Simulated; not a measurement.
# Polarisability and absorbance of two-dimensional VBrClO (model structure), part 2 of 2

Wanted: the polarisability per area and the absorbance of a VBrClO (model structure) sheet. The structure is a model built here, which may or may not match a known phase.

DFT, PBE+U, plane-wave PAW, default files, scalar-relativistic, independent-particle optical response without local fields.

So far: The structure; Relaxation.

**3. Ground state and bands**

First the ground state: is it a metal or has it a gap?

This step: DFT, PBE+U, plane-wave PAW, default files, scalar-relativistic, ground state.

Contents of input.yaml:

```yaml
crystal:
  lattice:
    - [3.6252471776, 0.0, 0.0]
    - [0.0, 3.6138056421, 0.0]
    - [0.0, 0.0, 30.7138077039]
  atoms:
    - { symbol: Br, position: [0.0, 0.0, 0.3725218536] }
    - { symbol: V, position: [0.5, 0.0, 0.3129387232], spin: 2.0 }
    - { symbol: Cl, position: [0.0, 0.0, 0.2601322318] }
    - { symbol: O, position: [0.5, 0.5, 0.3130850802] }
  periodic: [true, true, false]
magnetization:
  spin_polarized: true
kpoints:
  mp_grid: { grid: [7, 7, 1] }
  band_path:
    path:
      - [0.0, 0.0, 0.0]
      - [-0.5, 0.0, 0.0]
      - [-0.5, -0.5, 0.0]
      - [0.0, -0.5, 0.0]
      - [0.0, 0.0, 0.0]
      - [-0.5, -0.5, 0.0]
    npoints: 12
scf:
  occupations: { method: fermi_dirac, width: 0.05 }
  n_extra_bands: 9
hamiltonian:
  xc: pbe
  pseudopotentials: { kind: paw }
  hubbard: [{ species: V, l: d, u_eff: 3.25 }]
output:
  forces: true
  stress: true
  populations: true
  write_bands: true
  write_density: true
  write_potential: true
  elf: true
  volumetric_format: npy
```

Launch:

```console
$ dft run input.yaml --threads 4 --pin off --max-ram 8192MiB --backend cpu --events-out ev --progress --plain --runs-dir out
```

Numbers of over 12 decimals in the logs are rounded to 6 here.

What it wrote:

```text
[...]
Crystal: 4 atoms, lattice volume = 402.380 Å³
Basis set: ecut = 420 eV, 7799 PW (Γ), exchange–correlation on 50×50×432 points (8 copies of the dense FFT grid, shifted against one another)
Bands: 26, of which v1, the nominal top of the filled ones, is band 17 counted from 1 (16 counted from 0)
Symmetry: 4 space group operations
[...]
k-points: 16 of 49
[...]
Starting moments: Σ|m| = 2 μB on 1 of 4 sites
[...]
SCF iter   1: F=—  HF=-7345.397315 eV  |F-HF|=—  |Δ(HF+E_count)|=         —  Δρ=3.63e-2 (↑3.63e-2 ↓2.61e-2)  dr2=1.45e1  dr2_m=7.01e-1  M=1.000 μB ∫|m|=1.588 μB  β_m=0.30  ethr=3.10e-3  ⟨swp⟩=12.7  Hψ=6388  notcnv=0  defer=12
[...]
SCF iter  26: F=-7343.256303 eV  HF=-7343.256303 eV  |F-HF|=3.12e-10  |Δ(HF+E_count)|=   3.59e-8  Δρ=6.56e-7 (↑6.56e-7 ↓4.57e-7)  dr2=1.95e-9  dr2_m=8.84e-10  M=1.000 μB ∫|m|=1.576 μB  ethr=5.49e-11  ⟨swp⟩=9.9  Hψ=5597  notcnv=0
SCF 1 converged in 26 iterations: F = -7343.256303 eV  dr2 = 1.95e-9
[...]
WARN: The output density's exchange-correlation potential varies sharply where the density is thin. Do not read a vacuum level from v_tot or v_xc, or from such a field of the output density. On a cell that repeats whose density bears no net charge and no dipole along the vacuum's axis use v_es (v_loc + v_h of the components); under efield.dipole_correction with no amplitude use v_es + v_field, which holds any externa [...]
NSCF: frozen V_eff on 61 k-points
SCF converged after 26 iterations
Magnetization: 1.0001 μB (17.0001 up, 15.9999 down)
Absolute magnetization: 1.5754 μB (∫|ρ↑−ρ↓|, with the PAW one-centre terms)
[...]
Per-site moments (μB) at R_I (Å): [(-0.059322, 1.062505), (0.883804, 0.745350), (-0.033605, 1.003327), (-0.141083, 0.745350)]
Free energy (F): -7343.256303 eV
[...]
Internal energy: -7343.256191 eV  (E = F + TS)
E sigma→0 (E₀):  -7343.256247 eV
Entropy (-TS):   -0.000112 eV (-0.028 meV/atom)
Fermi energy:    -6.646931 eV
[...]
--- Forces (eV/Å), atoms counted from 1 ---
  atom   1  Br     0.00000000     0.00000000     0.00101003
  atom   2  V     -0.00000000     0.00000000    -0.00159410
  atom   3  Cl    -0.00000000     0.00000000    -0.00028412
  atom   4  O      0.00000000     0.00000000     0.00085629
  max |Σ_I F_I| component: 1.19e-5 eV/Å
--- 2D stress c σ (N/m, compression-positive) ---
       -0.000400       0.000000       0.000000
        0.000000      -0.004573       0.000000
        0.000000       0.000000       0.000000
  P = ½ c Tr σ = -0.0025 N/m
--- Band table (eV; the first three rows and the last of 32) ---
  k-point 0 ↑: bands = [... 13 lower, -8.0098, -7.9074, -7.3804, -7.0602, -6.3308, -5.6198, -4.4513, -4.1876, ... 5 higher]
  k-point 1 ↑: bands = [... 13 lower, -8.3300, -7.7579, -7.6943, -7.2013, -5.6759, -5.5055, -4.1739, -3.8373, ... 5 higher]
  k-point 2 ↑: bands = [... 13 lower, -8.5608, -8.2654, -7.8852, -7.4688, -4.7629, -4.6884, -4.1415, -2.9702, ... 5 higher]
  k-point 15 ↓: bands = [... 13 lower, -8.7139, -8.6148, -7.8763, -3.6098, -3.3155, -3.2429, -3.1867, -1.8404, ... 5 higher]
  the weakly bound empty levels are not read free of the cell's end (hubbard_term)
Occupation matrices written to <dir>
--- Löwdin populations: 4 sites ---
  site symbol       q [e]    m [muB]
     0     Br      7.2018    -0.0816
     1      V     11.7692     1.2952
     2     Cl      7.2991    -0.0438
     3      O      6.6023    -0.1823
  spilling = 0.003863 (of n_electrons = 33.000000)
```

It took 11 s on 4 threads of AMD EPYC 9R45, shared host; peak memory 1.3 GiB.

Read-outs, printed or worked out from the files:

| Item | Value |
| --- | --- |
| free energy | -7343.2563 eV |
| Fermi energy | -6.647 eV |
| gap by band count | 0.6417 eV |
| magnetization | 1.000 μB |
| absolute magnetization | 1.575 μB |
| site moments | -0.05932, 0.8838, -0.03361, -0.1411 μB |
| electrons | 33 |
| symmetry operations | 4 |
| gap on the path | 0.5281 eV |

There is a gap, 0.53 eV on the path, so no carriers' term is needed.

Both spins together. Electronic bands along the path, in eV, zero at the Fermi level; v1 is the highest filled band, c1 the lowest empty one:

| point | v4 | v3 | v2 | v1 | c1 | c2 | c3 | c4 |
| --- | --- | --- | --- | --- | --- | --- | --- | --- |
| Γ | -0.86 | -0.73 | -0.43 | -0.41 | 0.32 | 1.03 | 1.55 | 1.99 |
| halfway | -0.98 | -0.85 | -0.67 | -0.49 | 0.67 | 0.79 | 1.73 | 1.75 |
| X | -1.25 | -1.17 | -0.32 | -0.31 | 0.21 | 1.02 | 1.43 | 1.90 |
| halfway | -1.41 | -1.35 | -0.73 | -0.62 | 1.65 | 1.69 | 2.49 | 2.59 |
| S | -2.04 | -1.78 | -1.24 | -1.18 | 2.54 | 2.61 | 2.69 | 3.10 |
| halfway | -1.64 | -1.64 | -1.59 | -1.20 | 2.22 | 2.66 | 2.68 | 2.76 |
| Y | -1.33 | -1.28 | -1.26 | -1.25 | 2.54 | 2.65 | 2.67 | 2.72 |
| halfway | -1.21 | -1.18 | -0.83 | -0.72 | 1.67 | 1.72 | 2.50 | 2.56 |
| Γ | -0.86 | -0.73 | -0.43 | -0.41 | 0.32 | 1.03 | 1.55 | 1.99 |
| halfway | -1.21 | -0.97 | -0.93 | -0.82 | 1.66 | 1.70 | 2.16 | 2.58 |
| S | -2.04 | -1.78 | -1.24 | -1.18 | 2.54 | 2.61 | 2.69 | 3.10 |

Spin density in the ca plane at fractional y = 0.000, with atoms of Br and V and Cl within 0.2 Å of it.

Ten even steps from '0' (0.0 e/Å³) to '9' (1.4 e/Å³), each cell a mean:
```
00000000000000000000000000000000000000000000
00000000000000000000000000000000000000000000
00000000000000000000000141000000000000000000
00000000000000000000001485200000000000000000
00000000000000000000003797410000000000000000
00000000000000000000000263000000000000000000
00000000000000000000000021000000000000000000
00000000000000000000000000000000000000000000
00000000000000000000000000000000000000000000
```
Atoms in or near the plane, at fractional coordinates: Br at (0.37, 0.00), V at (0.31, 0.50), Cl at (0.26, 0.00).

Valence density in the ca plane at fractional y = 0.000, with atoms of Br and V and Cl within 0.2 Å of it. It is the smooth field of the valence electrons, not physical close to the nuclei.

Values in units of 1e0 e/Å³, 5 rows by 16 columns, each cell a mean:
```
0.0 0.0 0.0 0.0 0.2 1.3 0.9 0.2 0.8 0.9 0.2 0.0 0.0 0.0 0.0 0.0
0.0 0.0 0.0 0.0 0.0 0.3 0.8 3.2 0.4 0.3 0.0 0.0 0.0 0.0 0.0 0.0
0.0 0.0 0.0 0.0 0.0 0.1 2.0 9.6 0.4 0.1 0.0 0.0 0.0 0.0 0.0 0.0
0.0 0.0 0.0 0.0 0.1 0.6 0.6 1.4 0.5 0.5 0.1 0.0 0.0 0.0 0.0 0.0
0.0 0.0 0.0 0.0 0.3 1.2 1.0 0.2 0.8 0.8 0.2 0.0 0.0 0.0 0.0 0.0
```
Atoms in or near the plane, at fractional coordinates: Br at (0.37, 0.00), V at (0.31, 0.50), Cl at (0.26, 0.00).

**4. Spectrum**

The spectrum is a sum over vertical transitions between filled and empty bands at the fixed density, so many empty bands are needed.

This step: DFT, PBE+U, plane-wave PAW, default files, scalar-relativistic, independent-particle optical response without local fields.

input.yaml, the sections that differ from step 3:

```yaml
kpoints:
  mp_grid: { grid: [7, 7, 1] }
scf:
  occupations: { method: gaussian, width: 0.02 }
output:
  optics:
    e_range: [0, 10]
    de: 0.05
    sigma: 0.05
    nscf_kmesh: { grid: [14, 14, 1] }
    bands: { spectra_wanted_up_to: 10 }
# crystal, magnetization, hamiltonian: as in step 3
```

What it wrote:

```text
[...]
Crystal: 4 atoms, lattice volume = 402.380 Å³
Basis set: ecut = 420 eV, 7799 PW (Γ)
Bands: 22, of which v1, the nominal top of the filled ones, is band 17 counted from 1 (16 counted from 0)
Symmetry: 4 space group operations
[...]
k-points: 16 of 49
[...]
Starting moments: Σ|m| = 2 μB on 1 of 4 sites
[...]
SCF iter   1: F=—  HF=-7345.387581 eV  |F-HF|=—  |Δ(HF+E_count)|=         —  Δρ=3.64e-2 (↑3.64e-2 ↓2.61e-2)  dr2=1.46e1  dr2_m=7.03e-1  M=1.000 μB ∫|m|=1.580 μB  β_m=0.30  ethr=3.10e-3  ⟨swp⟩=13.6  Hψ=5574  notcnv=0
[...]
SCF iter  32: F=-7343.256791 eV  HF=-7343.256791 eV  |F-HF|=4.18e-11  |Δ(HF+E_count)|=  3.91e-11  Δρ=1.10e-8 (↑9.82e-9 ↓1.10e-8)  dr2=5.02e-13  dr2_m=3.24e-13  M=1.000 μB ∫|m|=1.576 μB  ethr=1.00e-12  ⟨swp⟩=2.6  Hψ=2048  notcnv=0
SCF 1 converged in 32 iterations: F = -7343.256791 eV  dr2 = 5.02e-13
[...]
output.optics: what the bands over the 43 summed would add to eps1, eps2 and the energy-loss function is held between a lower and an upper bound (10 Lanczos steps). eps1, eps2 and their loss function (loss_summed_bands) are given on every row as the summed bands alone make them. Along an axis, on a row where the two bounds hold the loss function to about 1 % of the greater of itself and 0.5 % of |1/eps|, its cell (loss_completed) is given, with the completed eps1 and eps2 that it is formed of (a cell that is left empty reads nan in the table and null in the record). The two bounds hold it so along every axis on all 201 rows up to 10.000 eV. [rest of the remark cut]
SCF converged after 32 iterations
Magnetization: 1.0000 μB (17.0000 up, 16.0000 down)
Absolute magnetization: 1.5752 μB (∫|ρ↑−ρ↓|, with the PAW one-centre terms)
[...]
Per-site moments (μB) at R_I (Å): [(-0.059331, 1.062505), (0.883694, 0.745350), (-0.033607, 1.003327), (-0.141023, 0.745350)]
Free energy (F): -7343.256791 eV
[...]
Internal energy: -7343.256791 eV  (E = F + TS)
E sigma→0 (E₀):  -7343.256791 eV
Fermi energy:    -6.667565 eV
[...]
--- Band table (eV; the first three rows and the last of 32) ---
  k-point 0 ↑: bands = [... 13 lower, -8.0097, -7.9074, -7.3804, -7.0601, -6.3312, -5.6197, -4.4507, -4.1879, ... 1 higher]
  k-point 1 ↑: bands = [... 13 lower, -8.3301, -7.7579, -7.6943, -7.2012, -5.6762, -5.5053, -4.1741, -3.8370, ... 1 higher]
  k-point 2 ↑: bands = [... 13 lower, -8.5609, -8.2654, -7.8851, -7.4688, -4.7628, -4.6886, -4.1418, -2.9701, ... 1 higher]
  k-point 15 ↓: bands = [... 13 lower, -8.7139, -8.6148, -7.8762, -3.6101, -3.3158, -3.2433, -3.1873, -1.8404, ... 1 higher]
  the weakly bound empty levels are not read free of the cell's end (hubbard_term)
Occupation matrices written to <dir>
```

Run time: 63 s. Hardware: 4 threads; peak memory 3.6 GiB; 4.1 min of CPU time.

Read-outs, printed or worked out from the files:

```
site moments                                          : -0.05933, 0.8837, -0.03361, -0.1410 μB
static polarisability along x                         : 3.548 Å
onset (0.5 % absorbance, or the direct gap if higher) : 0.5459 eV
strongest absorbance peak                             : 3.910 eV
peak absorbance                                       : 15.08 %
least direct gap on the mesh                          : 0.5337 eV
bands summed                                          : 43
spectra valid up to                                   : 13.37 eV
program's estimate of the k-sum error in Im epsilon   : 0.24 %
electrons in the f-sum                                : 17.39
```

The absorbance of the free sheet has structure finer than the step of the table below, so its rows give means over 0.25 eV, whole bins alone (the curve runs from 0 to 10 eV). Peaks (eV: height): E ∥ x 3.900: 15.0, 4.400: 13.0, 5.500: 9.45, 6.050: 8.58, 8.800: 5.82; E ∥ y 1.500: 11.1, 3.000: 10.4, 4.850: 5.75, 5.200: 9.29, 6.300: 7.73, 9.850: 7.49.

Table of absorbance of the free sheet by photon energy; means over each step:

| photon energy (eV) | E ∥ x (%) | E ∥ y (%) |
| --- | --- | --- |
| 0.25 | 0 | 0 |
| 0.50 | 0.277 | 0.00878 |
| 0.75 | 0.921 | 0.254 |
| 1.00 | 0.903 | 1.96 |
| 1.25 | 0.602 | 5.91 |
| 1.50 | 0.613 | 9.99 |
| 1.75 | 0.914 | 6.63 |
| 2.00 | 1.17 | 5.00 |
| 2.25 | 1.02 | 3.96 |
| 2.50 | 0.778 | 4.47 |
| 2.75 | 1.63 | 7.03 |
| 3.00 | 2.78 | 9.30 |
| 3.25 | 4.49 | 5.77 |
| 3.50 | 4.78 | 4.69 |
| 3.75 | 8.66 | 3.55 |
| 4.00 | 13.0 | 2.61 |
| 4.25 | 9.08 | 2.81 |
| 4.50 | 10.8 | 2.51 |
| 4.75 | 6.50 | 3.94 |
| 5.00 | 5.05 | 4.78 |
| 5.25 | 6.54 | 7.33 |
| 5.50 | 8.62 | 6.23 |
| 5.75 | 6.89 | 5.63 |
| 6.00 | 7.29 | 4.69 |
| 6.25 | 6.11 | 6.43 |
| 6.50 | 4.39 | 5.20 |
| 6.75 | 4.98 | 3.67 |
| 7.00 | 4.39 | 2.80 |
| 7.25 | 2.88 | 2.38 |
| 7.50 | 3.36 | 2.56 |
| 7.75 | 2.29 | 2.34 |
| 8.00 | 1.75 | 2.07 |
| 8.25 | 1.30 | 2.50 |
| 8.50 | 3.05 | 2.85 |
| 8.75 | 5.42 | 3.04 |
| 9.00 | 4.24 | 3.19 |
| 9.25 | 3.74 | 3.90 |
| 9.50 | 5.58 | 5.44 |
| 9.75 | 7.32 | 6.71 |

The Im polarisability per area has structure finer than the step of the table below, so its rows give means over 0.25 eV, whole bins alone (the curve runs from 0 to 10 eV). Peaks (eV: height): E ∥ x 0.800: 2.22, 3.900: 7.19, 4.400: 5.34, 5.500: 2.99; E ∥ y 1.500: 13.1, 2.850: 6.23, 5.200: 3.10.

Table of Im polarisability per area by photon energy; means over each step:

| photon energy (eV) | E ∥ x (Å) | E ∥ y (Å) |
| --- | --- | --- |
| 0.25 | 9.5e-6 | 0 |
| 0.50 | 0.763 | 0.0227 |
| 0.75 | 1.94 | 0.503 |
| 1.00 | 1.45 | 3.04 |
| 1.25 | 0.777 | 7.83 |
| 1.50 | 0.643 | 11.7 |
| 1.75 | 0.824 | 6.44 |
| 2.00 | 0.924 | 4.16 |
| 2.25 | 0.725 | 2.88 |
| 2.50 | 0.491 | 2.94 |
| 2.75 | 0.939 | 4.32 |
| 3.00 | 1.49 | 5.41 |
| 3.25 | 2.27 | 2.97 |
| 3.50 | 2.26 | 2.22 |
| 3.75 | 4.01 | 1.55 |
| 4.00 | 5.91 | 1.05 |
| 4.25 | 3.71 | 1.07 |
| 4.50 | 4.24 | 0.901 |
| 4.75 | 2.33 | 1.36 |
| 5.00 | 1.67 | 1.58 |
| 5.25 | 2.10 | 2.38 |
| 5.50 | 2.70 | 1.90 |
| 5.75 | 2.03 | 1.63 |
| 6.00 | 2.06 | 1.29 |
| 6.25 | 1.64 | 1.73 |
| 6.50 | 1.11 | 1.33 |
| 6.75 | 1.22 | 0.888 |
| 7.00 | 1.04 | 0.646 |
| 7.25 | 0.642 | 0.527 |
| 7.50 | 0.729 | 0.549 |
| 7.75 | 0.476 | 0.485 |
| 8.00 | 0.351 | 0.415 |
| 8.25 | 0.251 | 0.489 |
| 8.50 | 0.583 | 0.541 |
| 8.75 | 1.03 | 0.563 |
| 9.00 | 0.776 | 0.575 |
| 9.25 | 0.661 | 0.690 |
| 9.50 | 0.978 | 0.954 |
| 9.75 | 1.28 | 1.16 |

The Re polarisability per area by photon energy:

| photon energy (eV) | E ∥ x (Å) | E ∥ y (Å) |
| --- | --- | --- |
| 0.00 | 3.55 | 6.28 |
| 0.25 | 3.69 | 6.43 |
| 0.50 | 4.96 | 6.99 |
| 0.75 | 3.61 | 8.35 |
| 1.00 | 2.30 | 11.0 |
| 1.25 | 2.04 | 10.9 |
| 1.50 | 2.64 | 2.56 |
| 1.75 | 2.88 | -0.982 |
| 2.00 | 2.77 | -0.487 |
| 2.25 | 2.45 | 0.699 |
| 2.50 | 3.11 | 1.44 |
| 2.75 | 3.63 | 3.09 |
| 3.00 | 3.71 | -0.681 |
| 3.25 | 3.80 | -1.28 |
| 3.50 | 3.61 | -1.32 |
| 3.75 | 4.75 | -0.943 |
| 4.00 | 0.789 | -0.104 |
| 4.25 | 0.878 | 0.210 |
| 4.50 | -0.774 | 0.351 |
| 4.75 | -1.28 | 1.61 |
| 5.00 | 0.334 | 0.966 |
| 5.25 | 0.725 | -0.0907 |
| 5.50 | -0.124 | 0.327 |
| 5.75 | -0.601 | -0.208 |
| 6.00 | 0.0227 | -0.0274 |
| 6.25 | -0.668 | 0.381 |
| 6.50 | -0.424 | -0.522 |
| 6.75 | -0.183 | -0.350 |
| 7.00 | -0.536 | -0.181 |
| 7.25 | -0.192 | 0.0990 |
| 7.50 | 0.0758 | 0.201 |
| 7.75 | -0.0906 | 0.287 |
| 8.00 | 0.287 | 0.467 |
| 8.25 | 0.573 | 0.621 |
| 8.50 | 1.19 | 0.717 |
| 8.75 | 0.840 | 0.788 |
| 9.00 | 0.491 | 0.957 |
| 9.25 | 0.969 | 1.15 |
| 9.50 | 1.16 | 1.27 |
| 9.75 | 1.22 | 1.21 |
| 10.00 | 1.11 | 1.24 |

**5. What came out**

| Item | Value |
| --- | --- |
| gap on the path | 0.528 eV |
| static polarisability along x | 3.55 Å |
| onset (0.5 % absorbance, or the direct gap if higher) | 0.546 eV |
| strongest absorbance peak | 3.91 eV |
| peak absorbance | 15.1 % |

**Reading.** At this level (PBE+U, independent particles) the VBrClO sheet has a static in-plane polarisability of 3.55 Å and absorbs 1.1 % of green light at normal incidence (E ∥ x). In the base run the highest peak of the absorbance is 15.1 % of normally incident light, at 3.91 eV (E ∥ x, up to 10 eV). Excitons and phonon-assisted transitions are missing, and so are local fields. In the base run ε includes the program's bounded estimate of what the bands above those summed add. The magnetic state comes from one start and need not be the lowest. In the base run the cell is 30.7 Å high, and the in-plane polarisability is (ε − 1) times that height over 4π; a run in another cell uses its own height.

[Logs are printed without paths, hosts, clocks, repeated set-up lines and the standing remarks that a program may print on its own settings, such as how far it seeks lower states.]

[Hosts, paths, dates, database ids (printed as entryN), source tags and the programs' standing remarks are cut or masked in the printed files.]
